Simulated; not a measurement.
## SiC (P6_3mc): H_i (antibonding, by C), q = +1

One charge state (+1) of a hydrogen interstitial in SiC (P6_3mc), run in a cell of 108 host atoms with 1 H put in.

Program: an electronic-structure code. Level of theory: plane-wave PAW DFT, r2SCAN; relaxation and single points of a defect supercell at fixed charge in a uniform background. Results are calculated unless marked as measured.

### 1. Starting point

The cell holds 109 atoms: 54 Si, 54 C and 1 H. Cell: a = 9.236 Å, b = 9.236 Å, c = 15.108 Å, α = 90.0°, β = 90.0°, γ = 120.0°. It derives from SiC (space group P6_3mc). Nearest the centre at fractional (0.491, 0.509, 0.566): H109 at 0.00 Å, C59 at 1.10 Å, Si51 at 1.84 Å, Si101 at 1.84 Å, Si53 at 1.84 Å, C57 at 2.27 Å, C23 at 2.27 Å, C71 at 2.27 Å. The cell carries charge +1.

Screening for the image-charge correction: ε∞ = (7.09, 7.09, 7.35), ε0 = (10.43, 10.43, 10.95), computed on the host (DFPT, PBEsol, on the r2SCAN cell), and a cell off the functional's own equilibrium shifts the ionic part.

The cell's shortest repeat is 9.2 Å.

### 2. Relaxation, r2SCAN

Each atom starts 0.05 Å or so off its site in a random direction: a symmetric start keeps its symmetry, and would miss off-centre moves and Jahn–Teller distortions. Forces are taken at one point at (¼, ¼, ¼). The cell holds 1 electron fewer than the neutral one, with a uniform background that keeps it neutral on the whole.

Input file qp1.relax/input.yaml:

```yaml
crystal:
  lattice:
    - [9.23599493, 0.0, 0.0]
    - [-4.61799746, 7.99860624, 0.0]
    - [0.0, 0.0, 15.1078644]
  atoms:
    - { symbol: Si, position: [0.11111111, 0.22222222, 0.8329854] }
    - { symbol: Si, position: [0.22222222, 0.11111111, 0.3329854] }
    - { symbol: Si, position: [0.22222222, 0.11111111, 0.66650102] }
[... 1 atom line left out ...]
    - { symbol: Si, position: [0.0, 0.0, 0.49972248] }
[... 3 atom lines left out ...]
    - { symbol: C, position: [0.11111111, 0.22222222, 0.70799668] }
[... 1 atom line left out ...]
    - { symbol: C, position: [0.22222222, 0.11111111, 0.54152848] }
[... 2 atom lines left out ...]
    - { symbol: Si, position: [0.22222222, 0.44444444, 0.3329854] }
    - { symbol: Si, position: [0.22222222, 0.44444444, 0.66650102] }
[... 1 atom line left out ...]
    - { symbol: Si, position: [0.0, 0.33333333, 0.49972248] }
[... 3 atom lines left out ...]
    - { symbol: C, position: [0.11111111, 0.55555556, 0.70799668] }
[... 1 atom line left out ...]
    - { symbol: C, position: [0.22222222, 0.44444444, 0.54152848] }
[... 3 atom lines left out ...]
    - { symbol: Si, position: [0.22222222, 0.77777778, 0.66650102] }
[... 1 atom line left out ...]
    - { symbol: Si, position: [0.0, 0.66666667, 0.49972248] }
[... 5 atom lines left out ...]
    - { symbol: C, position: [0.22222222, 0.77777778, 0.54152848] }
[... 1 atom line left out ...]
    - { symbol: Si, position: [0.44444444, 0.22222222, 0.8329854] }
[... 1 atom line left out ...]
    - { symbol: Si, position: [0.55555556, 0.11111111, 0.66650102] }
[... 1 atom line left out ...]
    - { symbol: Si, position: [0.33333333, 0.0, 0.49972248] }
[... 3 atom lines left out ...]
    - { symbol: C, position: [0.44444444, 0.22222222, 0.70799668] }
[... 1 atom line left out ...]
    - { symbol: C, position: [0.55555556, 0.11111111, 0.54152848] }
[... 1 atom line left out ...]
    - { symbol: Si, position: [0.44444444, 0.55555556, 0.8329854] }
    - { symbol: Si, position: [0.55555556, 0.44444444, 0.3329854] }
    - { symbol: Si, position: [0.55555556, 0.44444444, 0.66650102] }
[... 1 atom line left out ...]
    - { symbol: Si, position: [0.33333333, 0.33333333, 0.49972248] }
[... 2 atom lines left out ...]
    - { symbol: C, position: [0.33333333, 0.33333333, 0.37436694] }
    - { symbol: C, position: [0.44444444, 0.55555556, 0.70799668] }
[... 1 atom line left out ...]
    - { symbol: C, position: [0.55555556, 0.44444444, 0.54152848] }
[... 2 atom lines left out ...]
    - { symbol: Si, position: [0.55555556, 0.77777778, 0.3329854] }
    - { symbol: Si, position: [0.55555556, 0.77777778, 0.66650102] }
[... 1 atom line left out ...]
    - { symbol: Si, position: [0.33333333, 0.66666667, 0.49972248] }
[... 2 atom lines left out ...]
    - { symbol: C, position: [0.33333333, 0.66666667, 0.37436694] }
    - { symbol: C, position: [0.44444444, 0.88888889, 0.70799668] }
[... 1 atom line left out ...]
    - { symbol: C, position: [0.55555556, 0.77777778, 0.54152848] }
[... 5 atom lines left out ...]
    - { symbol: Si, position: [0.66666667, 0.0, 0.49972248] }
[... 7 atom lines left out ...]
    - { symbol: Si, position: [0.77777778, 0.55555556, 0.8329854] }
[... 1 atom line left out ...]
    - { symbol: Si, position: [0.88888889, 0.44444444, 0.66650102] }
[... 1 atom line left out ...]
    - { symbol: Si, position: [0.66666667, 0.33333333, 0.49972248] }
[... 2 atom lines left out ...]
    - { symbol: C, position: [0.66666667, 0.33333333, 0.37436694] }
    - { symbol: C, position: [0.77777778, 0.55555556, 0.70799668] }
[... 1 atom line left out ...]
    - { symbol: C, position: [0.88888889, 0.44444444, 0.54152848] }
[... 2 atom lines left out ...]
    - { symbol: Si, position: [0.88888889, 0.77777778, 0.3329854] }
    - { symbol: Si, position: [0.88888889, 0.77777778, 0.66650102] }
[... 1 atom line left out ...]
    - { symbol: Si, position: [0.66666667, 0.66666667, 0.49972248] }
[... 2 atom lines left out ...]
    - { symbol: C, position: [0.66666667, 0.66666667, 0.37436694] }
    - { symbol: C, position: [0.77777778, 0.88888889, 0.70799668] }
[... 1 atom line left out ...]
    - { symbol: C, position: [0.88888889, 0.77777778, 0.54152848] }
[... 1 atom line left out ...]
    - { symbol: H, position: [0.490717, 0.509283, 0.565909] }
  host:
    repeats: [3, 3, 1]
    atoms:
      - { symbol: Si, position: [0.33333333, 0.66666667, 0.8329854] }
      - { symbol: Si, position: [0.66666667, 0.33333333, 0.3329854] }
      # ... 10 more atoms of the perfect host
total_charge: 1
basis:
  ecutwfc: 500
  xc_grid: 2
hamiltonian:
  xc: r2scan
  pseudopotentials: { kind: paw, paw: { folder: soft_1 } }
kpoints:
  mp_grid: { grid: [1, 1, 1], shift: [0.25, 0.25, 0.25] }
scf:
  occupations: { method: fixed }
  max_iter: 60
output:
  forces: true
  charged_corrections:
    epsilon: [7.09, 7.09, 7.35]
    static_epsilon: [10.43, 10.43, 10.95]
    defect_position: [0.490717, 0.509283, 0.565909]
relax:
  f_tol: 0.02
  max_steps: 80
  random_displacement: { amplitude: 0.05, seed: 3826 }
checkpoint:
  write: "../qp1.relax.run"
  compress: false
  write_wavefunctions: true
  write_every: 100000
```

Launch:

```bash
> dft run input.yaml --threads 4 --pin off --max-ram 15073MiB --backend cpu --events-out ev --progress --plain --runs-dir out
```

Numbers of over 12 decimals in the logs are rounded to 6 here.

The log of the run:

```text
[... repeated set-up lines and file paths are left out, and long positions are rounded to six places ...]
Engine: dft, aarch64-unknown-linux-gnu
Pseudopotentials: kind: paw
Pseudopotential: Si, paw, valence charge 4, recommended cutoff 500 eV (meta_gga), soft_1/Si.paw
Pseudopotential: C, paw, valence charge 4, recommended cutoff 500 eV (meta_gga), soft_1/C.paw
Pseudopotential: H, paw, valence charge 1, recommended cutoff 500 eV (meta_gga), soft_1/H.paw
Functional definition: r2SCAN
  parameter k0 = 0.174
  parameter k1 = 0.065
  parameter a1 = 4.9479
  exchange = r2scan_x(k0 = k0, k1 = k1, a1 = a1)
  correlation = r2scan_c
Crystal: 109 atoms, lattice volume = 1116.095 Å³
Basis set: ecut = 500 eV, 28399 PW (Γ), exchange–correlation on 144×144×240 points (8 copies of the dense FFT grid, shifted against one another)
Bands: 325, of which v1, the nominal top of the filled ones, is band 216 counted from 1 (215 counted from 0)
Symmetry: 1 space group operations
k-points: 1
Non-local potential: Si, projectors of the file, l = 0: 2, l = 1: 2, l = 2: 1
Non-local potential: C, projectors of the file, l = 0: 2, l = 1: 2, l = 2: 1
Non-local potential: H, projectors of the file, l = 0: 2, l = 1: 1
PAW form: soft (Blöchl's): semilocal exchange-correlation on the pseudo side does not see the compensation charge
PAW frozen core: Si, regenerated for the run's functional (the file was generated under x = pbe(κ = 0.804, μ = 0.219515), c = pbe(β = 0.066725))
PAW frozen core: C, regenerated for the run's functional (the file was generated under x = pbe(κ = 0.804, μ = 0.219515), c = pbe(β = 0.066725))
PAW one-centre angular grid: Si, 302 points (default); XC on 160 Gauss nodes
PAW one-centre angular grid: C, 302 points (default); XC on 219 of its mesh's 2255 points in the sphere
PAW one-centre angular grid: H, 302 points (default); XC on 160 Gauss nodes
Initial density: superposition of atomic densities (chi_scale 0.1, normalization cell, long waves kept (reshape's long-wave potential 0.02 eV rms))
Initial wavefunctions: pseudopotential atomic-orbital guess
Functional: x = r2scan, c = r2scan; τ floored in thin density (d = 2e-4 eV/Å³)
SCF iter   1: F=—  HF=-48217.090589 eV  |F-HF|=—  |Δ(HF+E_count)|=         —  Δρ=1.34e-1  dr2=2.48e2  dr2_τ=2.78e1  ethr=3.10e-3  ⟨swp⟩=5.0  Hψ=1115  notcnv=0  defer=105
preconditioner: auto → Resta (q_TF=auto, 2.329 Å⁻¹)  ε∞=3.8  [insulator: Δε(μ)=4.298 eV  Ē_g=13.703 eV  n_scr=244 (ndim 8)  ℏωp=23.1 eV  f_vac=0.000  ε∞_Penn≈3.8]
SCF iter   2: F=—  HF=-48154.746897 eV  |F-HF|=—  |Δ(HF+E_count)|=    6.23e1  Δρ=4.91e-2  dr2=2.53e1  dr2_τ=2.84e0  ethr=3.10e-3  ⟨swp⟩=3.0  Hψ=676  notcnv=0  defer=105
SCF iter   3: F=—  HF=-48156.307304 eV  |F-HF|=—  |Δ(HF+E_count)|=    1.56e0  Δρ=1.89e-2  dr2=2.62e0  dr2_τ=8.58e-2  ethr=3.10e-3  ⟨swp⟩=2.0  Hψ=501  notcnv=0  defer=105
SCF iter   4: F=—  HF=-48156.814363 eV  |F-HF|=—  |Δ(HF+E_count)|=   5.07e-1  Δρ=1.68e-3  dr2=2.34e-2  dr2_τ=2.86e-3  ethr=6.06e-4  ⟨swp⟩=3.0  Hψ=440  notcnv=0  defer=107
SCF iter   5: F=—  HF=-48156.818295 eV  |F-HF|=—  |Δ(HF+E_count)|=   3.93e-3  Δρ=4.44e-4  dr2=2.35e-3  dr2_τ=2.04e-4  ethr=5.41e-6  ⟨swp⟩=3.0  Hψ=442  notcnv=0  defer=107
SCF iter   6: F=—  HF=-48156.818265 eV  |F-HF|=—  |Δ(HF+E_count)|=   3.06e-5  Δρ=1.15e-4  dr2=1.69e-4  dr2_τ=1.60e-5  ethr=5.44e-7  ⟨swp⟩=2.0  Hψ=541  notcnv=0  defer=107
SCF iter   7: F=-48156.818286 eV  HF=-48156.818287 eV  |F-HF|=9.52e-7  |Δ(HF+E_count)|=   2.26e-5  Δρ=2.95e-5  dr2=9.34e-6  dr2_τ=8.74e-7  ethr=2.31e-9  ⟨swp⟩=3.0  Hψ=1145  notcnv=0
SCF 1 converged in 7 iterations: F = -48156.818286 eV  dr2 = 9.34e-6
  greatest PAW one-centre occupation: 0.670 electrons in one spin orbital (limit 2), on the C atom at site 58 (counted from 0), in its partial waves of l = 0
relax step   1: F+E_penalty+E_count = -48156.81828648 eV  Δ(F+E_penalty+E_count) = +0.000e0 eV  max|allowed force component| = 3.268e0 eV/Å  Δτ_max = 0.0000 Å  (7 SCF iters, dr2 threshold 1.00e-5 eV, accepted)
[... the SCF cycles and remarks between the steps are left out from here to the last step ...]
relax step   2: F+E_penalty+E_count = -48159.83143248 eV  Δ(F+E_penalty+E_count) = -3.013e0 eV  max|allowed force component| = 1.163e0 eV/Å  Δτ_max = 0.0760 Å  (6 SCF iters, dr2 threshold 1.00e-4 eV, accepted)
relax step   3: F+E_penalty+E_count = -48160.51453073 eV  Δ(F+E_penalty+E_count) = -6.831e-1 eV  max|allowed force component| = 3.118e0 eV/Å  Δτ_max = 0.1387 Å  (5 SCF iters, dr2 threshold 8.46e-5 eV, accepted)
relax step   4: F+E_penalty+E_count = -48160.69914946 eV  Δ(F+E_penalty+E_count) = -1.846e-1 eV  max|allowed force component| = 3.334e-1 eV/Å  Δτ_max = 0.1055 Å  (5 SCF iters, dr2 threshold 1.00e-4 eV, accepted)
relax step   5: F+E_penalty+E_count = -48160.70417583 eV  Δ(F+E_penalty+E_count) = -5.026e-3 eV  max|allowed force component| = 4.870e-2 eV/Å  Δτ_max = 0.0131 Å  (4 SCF iters, dr2 threshold 6.95e-6 eV, accepted)
SCF iter   1: F=—  HF=-48160.705958 eV  |F-HF|=—  |Δ(HF+E_count)|=         —  Δρ=2.96e-4  dr2=1.49e-3  dr2_τ=1.12e-3  ethr=1.42e-6  ⟨swp⟩=5.0  Hψ=619  notcnv=0  defer=107
SCF iter   2: F=—  HF=-48160.705682 eV  |F-HF|=—  |Δ(HF+E_count)|=   2.76e-4  Δρ=1.60e-4  dr2=3.24e-4  dr2_τ=1.35e-6  ethr=3.44e-7  ⟨swp⟩=2.0  Hψ=495  notcnv=0  defer=107
SCF iter   3: F=—  HF=-48160.705614 eV  |F-HF|=—  |Δ(HF+E_count)|=   6.80e-5  Δρ=2.35e-5  dr2=4.08e-6  dr2_τ=4.00e-7  ethr=7.49e-8  ⟨swp⟩=2.0  Hψ=398  notcnv=0  defer=106
SCF iter   4: F=—  HF=-48160.705151 eV  |F-HF|=—  |Δ(HF+E_count)|=   4.63e-4  Δρ=7.45e-6  dr2=3.79e-7  dr2_τ=1.68e-8  ethr=9.45e-10  ⟨swp⟩=2.0  Hψ=437  notcnv=0  defer=104
SCF iter   5: F=-48160.705151 eV  HF=-48160.705151 eV  |F-HF|=7.39e-9  |Δ(HF+E_count)|=   2.42e-7  Δρ=1.38e-6  dr2=2.14e-8  dr2_τ=3.71e-9  ethr=2.31e-11  ⟨swp⟩=4.0  Hψ=966  notcnv=0
SCF 6 converged in 5 iterations: F = -48160.705151 eV  dr2 = 2.14e-8
relax step   6: F+E_penalty+E_count = -48160.70515127 eV  Δ(F+E_penalty+E_count) = -9.754e-4 eV  max|allowed force component| = 1.527e-2 eV/Å  Δτ_max = 0.0032 Å  (5 SCF iters, accepted)
NSCF: frozen V_eff on 1 k-points
the band table was solved once a step of the walk had ended and its energy, with any forces and stress, was formed, with the checks that follow a solve (1756 applications of the Hamiltonian). They found nothing against the state; [...]
iter 1 solved again at ethr=4.97e-12 eV; its pass at ethr=3.10e-3 eV (dr2=2.15e-8 eV) is discarded
SCF iter   1: F=—  HF=-48160.705151 eV  |F-HF|=—  |Δ(HF+E_count)|=         —  Δρ=1.38e-6  dr2=2.14e-8  dr2_τ=3.72e-9  ethr=4.97e-12  ⟨swp⟩=1.0  Hψ=903  notcnv=0
SCF iter   2: F=-48160.705151 eV  HF=-48160.705151 eV  |F-HF|=1.75e-9  |Δ(HF+E_count)|=   1.39e-9  Δρ=5.59e-7  dr2=2.84e-9  dr2_τ=2.51e-10  ethr=4.96e-12  ⟨swp⟩=3.0  Hψ=760  notcnv=0
SCF 7 converged in 2 iterations: F = -48160.705151 eV  dr2 = 2.84e-9
NSCF: frozen V_eff on 1 k-points
the band table was solved once a step of the walk had ended and its energy, with any forces and stress, was formed, with the checks that follow a solve (1057 applications of the Hamiltonian). They found nothing against the state; [...]
SCF converged after 2 iterations
Free energy (F): -48160.705151 eV
Harris-Foulkes:  -48160.705151 eV  (|F-HF|=1.75e-9)
Internal energy: -48160.705151 eV  (E = F + TS)
E sigma→0 (E₀):  -48160.705151 eV
Fermi energy:    9.148798 eV
--- Per-component energies (eV) ---
  E_band       = 1363.323513
  E_kinetic    = 7211.545502
  E_local      = -5136.631442  (includes V_loc(G=0)·N_el)
  E_nonlocal   = 2376.227399
  E_hartree    = 1741.897505
  E_xc         = -5478.326901
  E_vxc        = -6362.798331  (∫ρ·V_xc dr)
  E_paw        = -33474.169428  (= ΣΔE_a)
  E_vpaw       = -504.803689  (= ΣTr[D̂ρ^β])
  E_aug_tail   = 0.000720  (compensation charges beyond the density's cutoff)
  E_vtau       = 295.988462  (kinetic-family band-sum trace: ∫τ·v_τ [+ j·A + Jᵃ·Aᵃ] dr)
  E_ewald      = -15395.783330
  E_core_change = -5.465177  (= ΣΔE_core)
  E_smearing   = -0.000000  (= −TS)
  E_closure    = 0.000000  (closes the sum)
  E_deformation_potential = 18.109043  (in the stress; not in F)
  Σ components = -48160.705151   (vs F -48160.705151, Δ=0.00e0)
--- Forces (eV/Å), atoms counted from 1 ---
  atom   1  Si    -0.00100055     0.00610368     0.00492573
  atom   2  Si     0.00265730     0.00105425    -0.00845443
  [... 12 atoms left out ...]
  atom  15  Si    -0.00297745     0.00502620     0.00374434
  [... 7 atoms left out ...]
  atom  23  C      0.00446126     0.00641446     0.00258529
  [... 27 atoms left out ...]
  atom  51  Si     0.00141740     0.00120532    -0.00014040
  [... 1 atom left out ...]
  atom  53  Si    -0.00341921     0.00275908    -0.00370650
  [... 3 atoms left out ...]
  atom  57  C      0.00392911    -0.00127672    -0.00954411
  [... 1 atom left out ...]
  atom  59  C      0.00772158     0.00420151     0.00588788
  [... 3 atoms left out ...]
  atom  63  Si    -0.00313768     0.00445497     0.00382740
  [... 7 atoms left out ...]
  atom  71  C      0.00035627     0.00422506     0.00051119
  [... 29 atoms left out ...]
  atom 101  Si    -0.00336314    -0.00246628    -0.00314551
  [... 7 atoms left out ...]
  atom 109  H      0.00006854    -0.00196809    -0.00332197
  max |Σ_I F_I| component: 8.35e-2 eV/Å
--- Charged-cell corrections in eV (Makov–Payne, q = +1.000 e, ε = [10.430, 10.430, 10.950]) ---
  F (periodic)     = -48160.705151  (uncorrected; the corrections below are reported, never added to it)
  E_corr1          = +0.166523  (monopole, q²α_M/2ε̄L, of the cell on which ε is isotropic)
  F Makov-Payne    = -48160.538629  (F + E_corr1; no measured alignment; for a localised charge, not one spread in a band: unchecked)
  no potential alignment in this run, which stands beside a crystal: run the host's input off dft write-host-input, and read the two finished runs by dft place-levels (neither reads a slab, a wire or a sheet, whose cell leaves a vacuum)
--- Band table (eV) ---
  k-point 0: bands = ["-6.8040", "-6.2593", "-6.0877", "-5.9300", [... 317 left out ...] "18.1044", "18.1595", "18.1739", "18.2293"]
--- Relaxed structure (6 steps of the walk, 6 accepted, 0 SCFs on fresh bases) ---
  F+E_penalty+E_count = -48160.70515127 eV   max|allowed force component| = 1.527e-2 eV/Å
  atoms:
    - { symbol: Si, position: [0.112000, 0.221260, 0.833773] }
    - { symbol: Si, position: [0.221316, 0.110161, 0.331894] }
    [... 12 atoms left out ...]
    - { symbol: Si, position: [0.221951, 0.442675, 0.667326] }
    [... 7 atoms left out ...]
    - { symbol: C, position: [0.221957, 0.443546, 0.541501] }
    [... 27 atoms left out ...]
    - { symbol: Si, position: [0.558720, 0.441054, 0.673831] }
    [... 1 atom left out ...]
    - { symbol: Si, position: [0.321876, 0.323951, 0.496244] }
    [... 3 atoms left out ...]
    - { symbol: C, position: [0.446048, 0.554083, 0.708434] }
    [... 1 atom left out ...]
    - { symbol: C, position: [0.552368, 0.447236, 0.543041] }
    [... 3 atoms left out ...]
    - { symbol: Si, position: [0.557481, 0.778228, 0.667372] }
    [... 7 atoms left out ...]
    - { symbol: C, position: [0.556795, 0.778337, 0.541494] }
    [... 29 atoms left out ...]
    - { symbol: Si, position: [0.676708, 0.678856, 0.495996] }
    [... 7 atoms left out ...]
    - { symbol: H, position: [0.489598, 0.515155, 0.567045] }
```

It took 2.9 min on 4 threads of Arm Neoverse V2, shared host; peak memory 3 GiB; 11 min of CPU time.

Relaxation path:

```
step  energy less that of the first step (eV)  largest force component (eV/Å)
   1                                   0.0000                          3.2680
   2                                  -3.0131                          1.1631
   3                                  -3.6962                          3.1184
   4                                  -3.8809                          0.3334
   5                                  -3.8859                          0.0487
   6                                  -3.8869                          0.0153
```

The atoms that moved most (Å, from the sites as typed, ahead of the random displacement, the mean shift of all atoms taken out):

| atom | dx | dy | dz | length |
| --- | --- | --- | --- | --- |
| Si101 | 0.032 | 0.098 | -0.061 | 0.120 |
| Si51 | 0.040 | -0.026 | 0.106 | 0.117 |
| Si53 | -0.067 | -0.074 | -0.057 | 0.115 |
| H109 | -0.042 | 0.048 | 0.013 | 0.065 |
| C59 | -0.047 | 0.023 | 0.018 | 0.055 |
| C92 | -0.024 | 0.015 | 0.013 | 0.031 |
| C45 | 0.010 | -0.023 | 0.016 | 0.030 |
| Si37 | 0.010 | -0.012 | 0.023 | 0.028 |

The largest force component ends at 0.0153 eV/Å, within the tolerance of 0.02 eV/Å. The energy fell by 3.89 eV, counted from the randomly displaced start.

Neighbours of H109 at the end:

```csv
atom,distance (Å)
C59,1.107
Si101,1.952
Si51,1.979
Si53,1.982
C71,2.221
C57,2.236
C23,2.250
Si63,2.659
Si65,2.671
Si15,2.683
```

[end of part 1 of 2]

[Logs are printed without paths, hosts, clocks, repeated set-up lines and the standing remarks that a program may print on its own settings, such as how far it seeks lower states.]

[Hosts, paths, dates, database ids (printed as entryN), source tags and the programs' standing remarks are cut or masked in the printed files.]

[A defect's name tells the site on which it was built; relaxed atoms can leave that site.]

[For some hosts the program warned that the k-mesh of the response run may be too coarse for force constants and the static dielectric constant; such warnings are not shown here.]
